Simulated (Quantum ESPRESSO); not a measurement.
**BAs under biaxial strain, [001] free**

How do the gap, the valleys and the masses of BAs change in a film strained to its substrate, grown along [001]? The cell was relaxed beforehand at this level; its volume lies 2.0 % over that of the starting entry.

Calculated with Quantum ESPRESSO 7.5; DFT PBE, scalar-relativistic, plane waves, PseudoDojo norm-conserving pseudopotentials, table sr-pbe-0.4.1-standard.

Report form: the programs' logs are mostly left out.

## (1) The starting structure

It takes space group F-43m (No. 216, cubic). The conventional cell has a = 4.809 Å, b = 4.809 Å, c = 4.809 Å, α = 90.00°, β = 90.00°, γ = 90.00°. Nearest to B lie 4 As at 2.08 Å. Nearest to As lie 4 B at 2.08 Å. Farther neighbours are not listed.

## (2) Ground state

The ground state of the cell from which the strained cells are made.

The input, scf.in:

```
&control
   calculation = 'scf'
   prefix = 'x'
   outdir = './tmp'
   pseudo_dir = './pseudo'
   tprnfor = .true.
   tstress = .true.
/
&system
   ibrav = 0
   nat = 2
   ntyp = 2
   ecutwfc = 84.0
   occupations = 'fixed'
   nbnd = 11
/
&electrons
   conv_thr = 1.0d-12
   mixing_beta = 0.7
   electron_maxstep = 100
/
ATOMIC_SPECIES
 B      10.8100  B.upf
 As     74.9216  As.upf
CELL_PARAMETERS angstrom
     0.000000000    2.404386757    2.404386757
     2.404386757    0.000000000    2.404386757
     2.404386757    2.404386757    0.000000000
ATOMIC_POSITIONS crystal
 B      0.000000000   0.000000000   0.000000000
 As     0.750000000   0.750000000   0.750000000
K_POINTS automatic
 8 8 8 0 0 0
```

Run with:

```
> OMP_NUM_THREADS=1 mpirun -n 4 pw.x -nk 4 -in scf.in > scf.out
```

Elapsed: 4.2 s, on 4 MPI ranks of INTEL XEON PLATINUM 8581C at 2.30GHz (Emerald Rapids), shared host; peak memory 0.08 GiB.

Numbers from this step:

* free energy: -2966.3016 eV
* energy per atom: -1483.1508 eV
* volume per atom: 13.90 Å³
* pressure: 0.02 GPa
* gap on the ground-state mesh: 1.227 eV

At this level the gap is 1.23 eV on the k-mesh of the self-consistent run, which can miss the band edges.

## (3) Cell, strain +0 %

The unstrained member of the series.

Changes to scf.in since step 2:

```diff
@@ -13,7 +13,8 @@
    ecutwfc = 84.0
-   occupations = 'fixed'
-   nbnd = 11
+   occupations = 'smearing'
+   smearing = 'gaussian'
+   degauss = 0.001
 /
 &electrons
-   conv_thr = 1.0d-12
+   conv_thr = 1.0d-10
    mixing_beta = 0.7
@@ -25,4 +26,4 @@
 CELL_PARAMETERS angstrom
-     0.000000000    2.404386757    2.404386757
-     2.404386757    0.000000000    2.404386757
+     0.000000000    2.404386757    2.404707342
+     2.404386757    0.000000000    2.404707342
      2.404386757    2.404386757    0.000000000
```

Wall time 5.5 s (4 MPI ranks); peak memory 0.08 GiB; 21 s of CPU time.

The pressure is 0.00 GPa.

The run ends at a pressure of 0.00 GPa.

## (4) Band edges, strain +0 %

Central differences along 13 directions give the curvature at each extremum. Two step lengths are used, which the caption names.

The input, bands.in:

```
&control
  verbosity = 'high'
   calculation = 'bands'
   prefix = 'x'
   outdir = './tmp'
   pseudo_dir = './pseudo'
/
&system
  nbnd = 17
   ibrav = 0
   nat = 2
   ntyp = 2
   ecutwfc = 84.0
   occupations = 'smearing'
   smearing = 'gaussian'
   degauss = 0.001
/
&electrons
  diago_full_acc = .true.
  diago_thr_init = 1.0d-9
   conv_thr = 1.0d-10
   mixing_beta = 0.7
   electron_maxstep = 100
/
ATOMIC_SPECIES
 B      10.8100  B.upf
 As     74.9216  As.upf
CELL_PARAMETERS angstrom
     0.000000000    2.404386757    2.404707342
     2.404386757    0.000000000    2.404707342
     2.404386757    2.404386757    0.000000000
ATOMIC_POSITIONS crystal
 B      0.000000000   0.000000000   0.000000000
 As     0.750000000   0.750000000   0.750000000
K_POINTS crystal
 212
   0.000000000  0.397905641  0.397905641 1
   0.000000000  0.413212443  0.413212443 1
   0.015306801  0.397905641  0.413212443 1
   0.015308842  0.413214484  0.397905641 1
   0.010823543  0.408729184  0.419552728 1
  -0.010823543  0.408729184  0.397905641 1
   0.010824986  0.419554171  0.408729184 1
  -0.010824986  0.397904198  0.408729184 1
      [... 204 more points cut here ...]
```

Run with:

```
> OMP_NUM_THREADS=1 mpirun -n 4 pw.x -nk 4 -in bands.in > bands.out
```

It took 14 s on 4 MPI ranks; peak memory 0.08 GiB; 54 s of CPU time.

Principal masses from central differences at 0.008 and 0.03 1/Å; none where several bands meet, where no mass tensor could be fitted or where the gap at the point is too small for a parabola; 0.04 and 0.08 1/Å away from Γ, extrapolated to zero step, since the plane-wave count jumps with k; further search points (duplicates, points on the flank of a listed extremum, points without a mass tensor) are left out. Band extrema:

```
      band        point  k1      k2      k3  valleys in the zone  degeneracy  E - E_VBM (eV)  direct gap there (eV)  m1 (m_e)  m2 (m_e)  m3 (m_e)  DOS mass of one valley (m_e)  conductivity mass (m_e)  non-parabolicity (1/eV)
conduction  (0,0.4,0.4)   0  0.3979  0.3979                    6           1           1.214                  4.973     0.216     0.216       1.1                         0.372                    0.295                        -
   valence            Γ   0       0       0                    1           3               0                  3.266         -         -         -                             -                        -                        -
```

The gap is 1.214 eV. Spin–orbit coupling, left out, would remix the top valence bands.

## (5) Cell, strain -0.5 %

The strain in the plane is imposed. The free axis is adjusted in a few runs until its stress vanishes, with the ions relaxed where symmetry leaves them free; the last run is shown.

The cell differs from the one that the last finished run ended in (c 3.400 → 3.383 Å, γ 60.0 → 59.8°; other edges change by under 0.2 %).

Changes to scf.in since step 3:

```diff
@@ -26,5 +26,5 @@
 CELL_PARAMETERS angstrom
-     0.000000000    2.404386757    2.404707342
-     2.404386757    0.000000000    2.404707342
-     2.404386757    2.404386757    0.000000000
+     0.000000000    2.392364823    2.410283647
+     2.392364823    0.000000000    2.410283647
+     2.392364823    2.392364823    0.000000000
 ATOMIC_POSITIONS crystal
```

Run with:

```
> OMP_NUM_THREADS=1 mpirun -n 4 pw.x -nk 4 -in scf.in > scf.out
```

It took 5.3 s on 4 MPI ranks; peak memory 0.12 GiB.

With a free strain of +0.24 %, built into this cell, the stress on the free axis is gone.

## (6) Band edges, strain -0.5 %

The input, bands.in:

```
&control
  verbosity = 'high'
   calculation = 'bands'
   prefix = 'x'
   outdir = './tmp'
   pseudo_dir = './pseudo'
/
&system
  nbnd = 17
   ibrav = 0
   nat = 2
   ntyp = 2
   ecutwfc = 84.0
   occupations = 'smearing'
   smearing = 'gaussian'
   degauss = 0.001
/
&electrons
  diago_full_acc = .true.
  diago_thr_init = 1.0d-9
   conv_thr = 1.0d-10
   mixing_beta = 0.7
   electron_maxstep = 100
/
ATOMIC_SPECIES
 B      10.8100  B.upf
 As     74.9216  As.upf
CELL_PARAMETERS angstrom
     0.000000000    2.392364823    2.410283647
     2.392364823    0.000000000    2.410283647
     2.392364823    2.392364823    0.000000000
ATOMIC_POSITIONS crystal
 B      0.000000000   0.000000000   0.000000000
 As     0.750000000   0.750000000   0.750000000
K_POINTS crystal
 212
   0.000000000  0.398432769  0.398432769 1
   0.000000000  0.413663036  0.413663036 1
   0.015230267  0.398432769  0.413663036 1
   0.015344342  0.413777111  0.398432769 1
   0.010769425  0.409202194  0.419971620 1
  -0.010769425  0.409202194  0.398432769 1
   0.010850088  0.420052283  0.409202194 1
  -0.010850088  0.398352106  0.409202194 1
      [... 204 more points cut here ...]
```

Run with:

```
> OMP_NUM_THREADS=1 mpirun -n 4 pw.x -nk 4 -in bands.in > bands.out
```

It took 14 s on 4 MPI ranks; peak memory 0.12 GiB.

Principal masses from central differences at 0.008 and 0.03 1/Å; none where several bands meet, where no mass tensor could be fitted or where the gap at the point is too small for a parabola; 0.04 and 0.08 1/Å away from Γ, extrapolated to zero step, since the plane-wave count jumps with k; further search points (duplicates, points on the flank of a listed extremum, points without a mass tensor) are left out. Band extrema:

```
      band          point       k1       k2      k3  valleys in the zone  degeneracy  E - E_VBM (eV)  direct gap there (eV)  m1 (m_e)  m2 (m_e)  m3 (m_e)  DOS mass of one valley (m_e)  conductivity mass (m_e)  non-parabolicity (1/eV)
conduction    (0,0.4,0.4)        0   0.3984  0.3984                    4           1           1.151                  4.981     0.215     0.217      1.09                         0.371                    0.295                        -
conduction  (-0.4,-0.4,0)  -0.3985  -0.3985       0                    2           1           1.248                  5.019     0.215     0.215       1.1                         0.371                    0.294                        -
   valence              Γ        0        0       0                    1           2               0                  3.236         -         -         -                             -                        -                        -
```

The gap is 1.151 eV, -62 meV against the first member of the series.

## (7) Cell, strain +0.5 %

The cell differs from the one that the last finished run ended in (a 3.396 → 3.405 Å, b 3.396 → 3.405 Å, c 3.383 → 3.417 Å, α 60.1 → 59.9°, β 60.1 → 59.9°, γ 59.8 → 60.2°).

Changes to scf.in since step 5:

```diff
@@ -26,5 +26,5 @@
 CELL_PARAMETERS angstrom
-     0.000000000    2.392364823    2.410283647
-     2.392364823    0.000000000    2.410283647
-     2.392364823    2.392364823    0.000000000
+     0.000000000    2.416408691    2.398832097
+     2.416408691    0.000000000    2.398832097
+     2.416408691    2.416408691    0.000000000
 ATOMIC_POSITIONS crystal
```

Run with:

```
> OMP_NUM_THREADS=1 mpirun -n 4 pw.x -nk 4 -in scf.in > scf.out
```

Elapsed: 5.6 s, on 4 MPI ranks; peak memory 0.12 GiB.

With a free strain of -0.23 %, built into this cell, the stress on the free axis is gone.

## (8) Band edges, strain +0.5 %

The input, bands.in:

```
&control
  verbosity = 'high'
   calculation = 'bands'
   prefix = 'x'
   outdir = './tmp'
   pseudo_dir = './pseudo'
/
&system
  nbnd = 17
   ibrav = 0
   nat = 2
   ntyp = 2
   ecutwfc = 84.0
   occupations = 'smearing'
   smearing = 'gaussian'
   degauss = 0.001
/
&electrons
  diago_full_acc = .true.
  diago_thr_init = 1.0d-9
   conv_thr = 1.0d-10
   mixing_beta = 0.7
   electron_maxstep = 100
/
ATOMIC_SPECIES
 B      10.8100  B.upf
 As     74.9216  As.upf
CELL_PARAMETERS angstrom
     0.000000000    2.416408691    2.398832097
     2.416408691    0.000000000    2.398832097
     2.416408691    2.416408691    0.000000000
ATOMIC_POSITIONS crystal
 B      0.000000000   0.000000000   0.000000000
 As     0.750000000   0.750000000   0.750000000
K_POINTS crystal
 212
   0.000000000  0.397922500  0.397922500 1
   0.000000000  0.413305836  0.413305836 1
   0.015383336  0.397922500  0.413305836 1
   0.015271439  0.413193940  0.397922500 1
   0.010877661  0.408800161  0.419677822 1
  -0.010877661  0.408800161  0.397922500 1
   0.010798538  0.419598699  0.408800161 1
  -0.010798538  0.398001623  0.408800161 1
      [... 204 more points cut here ...]
```

Run with:

```
> OMP_NUM_THREADS=1 mpirun -n 4 pw.x -nk 4 -in bands.in > bands.out
```

It took 15 s on 4 MPI ranks; peak memory 0.12 GiB; 58 s of CPU time.

Principal masses from central differences at 0.008 and 0.03 1/Å; none where several bands meet, where no mass tensor could be fitted or where the gap at the point is too small for a parabola; 0.04 and 0.08 1/Å away from Γ, extrapolated to zero step, since the plane-wave count jumps with k; further search points (duplicates, points on the flank of a listed extremum, points without a mass tensor) are left out. Band extrema:

```
      band          point       k1       k2      k3  valleys in the zone  degeneracy  E - E_VBM (eV)  direct gap there (eV)  m1 (m_e)  m2 (m_e)  m3 (m_e)  DOS mass of one valley (m_e)  conductivity mass (m_e)  non-parabolicity (1/eV)
conduction    (0,0.4,0.4)        0   0.3979  0.3979                    4           1           1.207                  4.954     0.216     0.217       1.1                         0.372                    0.296                        -
conduction  (-0.4,-0.4,0)  -0.3978  -0.3978       0                    2           1           1.114                  4.932     0.217     0.217      1.09                         0.372                    0.296                        -
   valence              Γ        0        0       0                    1           1               0                   3.18     0.214     0.235     0.235                         0.228                    0.228                        -
```

The gap is 1.114 eV, -100 meV against the first member of the series.

## (9) Cell, strain -1 %

The cell differs from the one that the last finished run ended in (a 3.405 → 3.392 Å, b 3.405 → 3.392 Å, c 3.417 → 3.366 Å, α 59.9 → 60.2°, β 59.9 → 60.2°, γ 60.2 → 59.5°).

Changes to scf.in since step 7:

```diff
@@ -26,5 +26,5 @@
 CELL_PARAMETERS angstrom
-     0.000000000    2.416408691    2.398832097
-     2.416408691    0.000000000    2.398832097
-     2.416408691    2.416408691    0.000000000
+     0.000000000    2.380342889    2.416013810
+     2.380342889    0.000000000    2.416013810
+     2.380342889    2.380342889    0.000000000
 ATOMIC_POSITIONS crystal
```

Run with:

```
> OMP_NUM_THREADS=1 mpirun -n 4 pw.x -nk 4 -in scf.in > scf.out
```

Run time: 5.5 s. Hardware: 4 MPI ranks; peak memory 0.12 GiB; 21 s of CPU time.

With a free strain of +0.48 %, built into this cell, the stress on the free axis is gone.

## (10) Band edges, strain -1 %

The input, bands.in:

```
&control
  verbosity = 'high'
   calculation = 'bands'
   prefix = 'x'
   outdir = './tmp'
   pseudo_dir = './pseudo'
/
&system
  nbnd = 17
   ibrav = 0
   nat = 2
   ntyp = 2
   ecutwfc = 84.0
   occupations = 'smearing'
   smearing = 'gaussian'
   degauss = 0.001
/
&electrons
  diago_full_acc = .true.
  diago_thr_init = 1.0d-9
   conv_thr = 1.0d-10
   mixing_beta = 0.7
   electron_maxstep = 100
/
ATOMIC_SPECIES
 B      10.8100  B.upf
 As     74.9216  As.upf
CELL_PARAMETERS angstrom
     0.000000000    2.380342889    2.416013810
     2.380342889    0.000000000    2.416013810
     2.380342889    2.380342889    0.000000000
ATOMIC_POSITIONS crystal
 B      0.000000000   0.000000000   0.000000000
 As     0.750000000   0.750000000   0.750000000
K_POINTS crystal
 212
   0.000000000  0.398721691  0.398721691 1
   0.000000000  0.413875425  0.413875425 1
   0.015153733  0.398721691  0.413875425 1
   0.015380822  0.414102513  0.398721691 1
   0.010715308  0.409436999  0.420152307 1
  -0.010715308  0.409436999  0.398721691 1
   0.010875883  0.420312882  0.409436999 1
  -0.010875883  0.398561116  0.409436999 1
      [... 204 more points cut here ...]
```

Run with:

```
> OMP_NUM_THREADS=1 mpirun -n 4 pw.x -nk 4 -in bands.in > bands.out
```

Elapsed: 13 s, on 4 MPI ranks; peak memory 0.12 GiB.

Principal masses from central differences at 0.008 and 0.03 1/Å; none where several bands meet, where no mass tensor could be fitted or where the gap at the point is too small for a parabola; 0.04 and 0.08 1/Å away from Γ, extrapolated to zero step, since the plane-wave count jumps with k; further search points (duplicates, points on the flank of a listed extremum, points without a mass tensor) are left out. Band extrema:

```
      band          point       k1       k2      k3  valleys in the zone  degeneracy  E - E_VBM (eV)  direct gap there (eV)  m1 (m_e)  m2 (m_e)  m3 (m_e)  DOS mass of one valley (m_e)  conductivity mass (m_e)  non-parabolicity (1/eV)
conduction    (0,0.4,0.4)        0   0.3987  0.3987                    4           1           1.088                  4.988     0.215     0.217      1.09                          0.37                    0.294                        -
conduction  (-0.4,-0.4,0)  -0.3989  -0.3989       0                    2           1            1.28                  5.062     0.215     0.215      1.11                         0.371                    0.294                        -
   valence              Γ        0        0       0                    1           2               0                  3.207         -         -         -                             -                        -                        -
```

The gap is 1.088 eV, -126 meV against the first member of the series.

## (11) Cell, strain +1 %

The cell differs from the one that the last finished run ended in (a 3.392 → 3.409 Å, b 3.392 → 3.409 Å, c 3.366 → 3.434 Å, α 60.2 → 59.8°, β 60.2 → 59.8°, γ 59.5 → 60.5°).

Changes to scf.in since step 9:

```diff
@@ -26,5 +26,5 @@
 CELL_PARAMETERS angstrom
-     0.000000000    2.380342889    2.416013810
-     2.380342889    0.000000000    2.416013810
-     2.380342889    2.380342889    0.000000000
+     0.000000000    2.428430625    2.393101934
+     2.428430625    0.000000000    2.393101934
+     2.428430625    2.428430625    0.000000000
 ATOMIC_POSITIONS crystal
```

Run with:

```
> OMP_NUM_THREADS=1 mpirun -n 4 pw.x -nk 4 -in scf.in > scf.out
```

Elapsed: 5.7 s, on 4 MPI ranks; peak memory 0.12 GiB.

With a free strain of -0.47 %, built into this cell, the stress on the free axis is gone.

## (12) Band edges, strain +1 %

The input, bands.in:

```
&control
  verbosity = 'high'
   calculation = 'bands'
   prefix = 'x'
   outdir = './tmp'
   pseudo_dir = './pseudo'
/
&system
  nbnd = 17
   ibrav = 0
   nat = 2
   ntyp = 2
   ecutwfc = 84.0
   occupations = 'smearing'
   smearing = 'gaussian'
   degauss = 0.001
/
&electrons
  diago_full_acc = .true.
  diago_thr_init = 1.0d-9
   conv_thr = 1.0d-10
   mixing_beta = 0.7
   electron_maxstep = 100
/
ATOMIC_SPECIES
 B      10.8100  B.upf
 As     74.9216  As.upf
CELL_PARAMETERS angstrom
     0.000000000    2.428430625    2.393101934
     2.428430625    0.000000000    2.393101934
     2.428430625    2.428430625    0.000000000
ATOMIC_POSITIONS crystal
 B      0.000000000   0.000000000   0.000000000
 As     0.750000000   0.750000000   0.750000000
K_POINTS crystal
 212
   0.000000000  0.397701338  0.397701338 1
   0.000000000  0.413161207  0.413161207 1
   0.015459870  0.397701338  0.413161207 1
   0.015234960  0.412936298  0.397701338 1
   0.010931779  0.408633116  0.419564895 1
  -0.010931779  0.408633116  0.397701338 1
   0.010772744  0.419405860  0.408633116 1
  -0.010772744  0.397860373  0.408633116 1
      [... 204 more points cut here ...]
```

Run with:

```
> OMP_NUM_THREADS=1 mpirun -n 4 pw.x -nk 4 -in bands.in > bands.out
```

Run time: 15 s. Hardware: 4 MPI ranks; peak memory 0.12 GiB.

Principal masses from central differences at 0.008 and 0.03 1/Å; none where several bands meet, where no mass tensor could be fitted or where the gap at the point is too small for a parabola; 0.04 and 0.08 1/Å away from Γ, extrapolated to zero step, since the plane-wave count jumps with k; further search points (duplicates, points on the flank of a listed extremum, points without a mass tensor) are left out. Band extrema:

```
      band          point       k1       k2      k3  valleys in the zone  degeneracy  E - E_VBM (eV)  direct gap there (eV)  m1 (m_e)  m2 (m_e)  m3 (m_e)  DOS mass of one valley (m_e)  conductivity mass (m_e)  non-parabolicity (1/eV)
conduction    (0,0.4,0.4)        0   0.3977  0.3977                    4           1           1.201                  4.934     0.216     0.218       1.1                         0.373                    0.296                        -
conduction  (-0.4,-0.4,0)  -0.3974  -0.3974       0                    2           1           1.014                  4.889     0.218     0.218      1.08                         0.372                    0.297                        -
   valence              Γ        0        0       0                    1           1               0                  3.095      0.21      0.23      0.23                         0.223                    0.223                        -
```

The gap is 1.014 eV, -200 meV against the first member of the series.

## (13) Cell, strain -1.5 %

The cell differs from the one that the last finished run ended in (a 3.409 → 3.387 Å, b 3.409 → 3.387 Å, c 3.434 → 3.349 Å, α 59.8 → 60.4°, β 59.8 → 60.4°, γ 60.5 → 59.3°).

Changes to scf.in since step 11:

```diff
@@ -26,5 +26,5 @@
 CELL_PARAMETERS angstrom
-     0.000000000    2.428430625    2.393101934
-     2.428430625    0.000000000    2.393101934
-     2.428430625    2.428430625    0.000000000
+     0.000000000    2.368320956    2.421735197
+     2.368320956    0.000000000    2.421735197
+     2.368320956    2.368320956    0.000000000
 ATOMIC_POSITIONS crystal
```

Run with:

```
> OMP_NUM_THREADS=1 mpirun -n 4 pw.x -nk 4 -in scf.in > scf.out
```

Wall time 5.7 s (4 MPI ranks); peak memory 0.12 GiB.

With a free strain of +0.72 %, built into this cell, the stress on the free axis is gone.

(Continued in part 2 of 2.)

[Launcher and loader lines and one remark on files are left out of these logs.]

[Logs are printed without paths, hosts, clocks, repeated set-up lines and the standing remarks that a program may print on its own settings, such as how far it seeks lower states.]

[Hosts, paths, dates, database ids (printed as entryN), source tags and the programs' standing remarks are cut or masked in the printed files.]
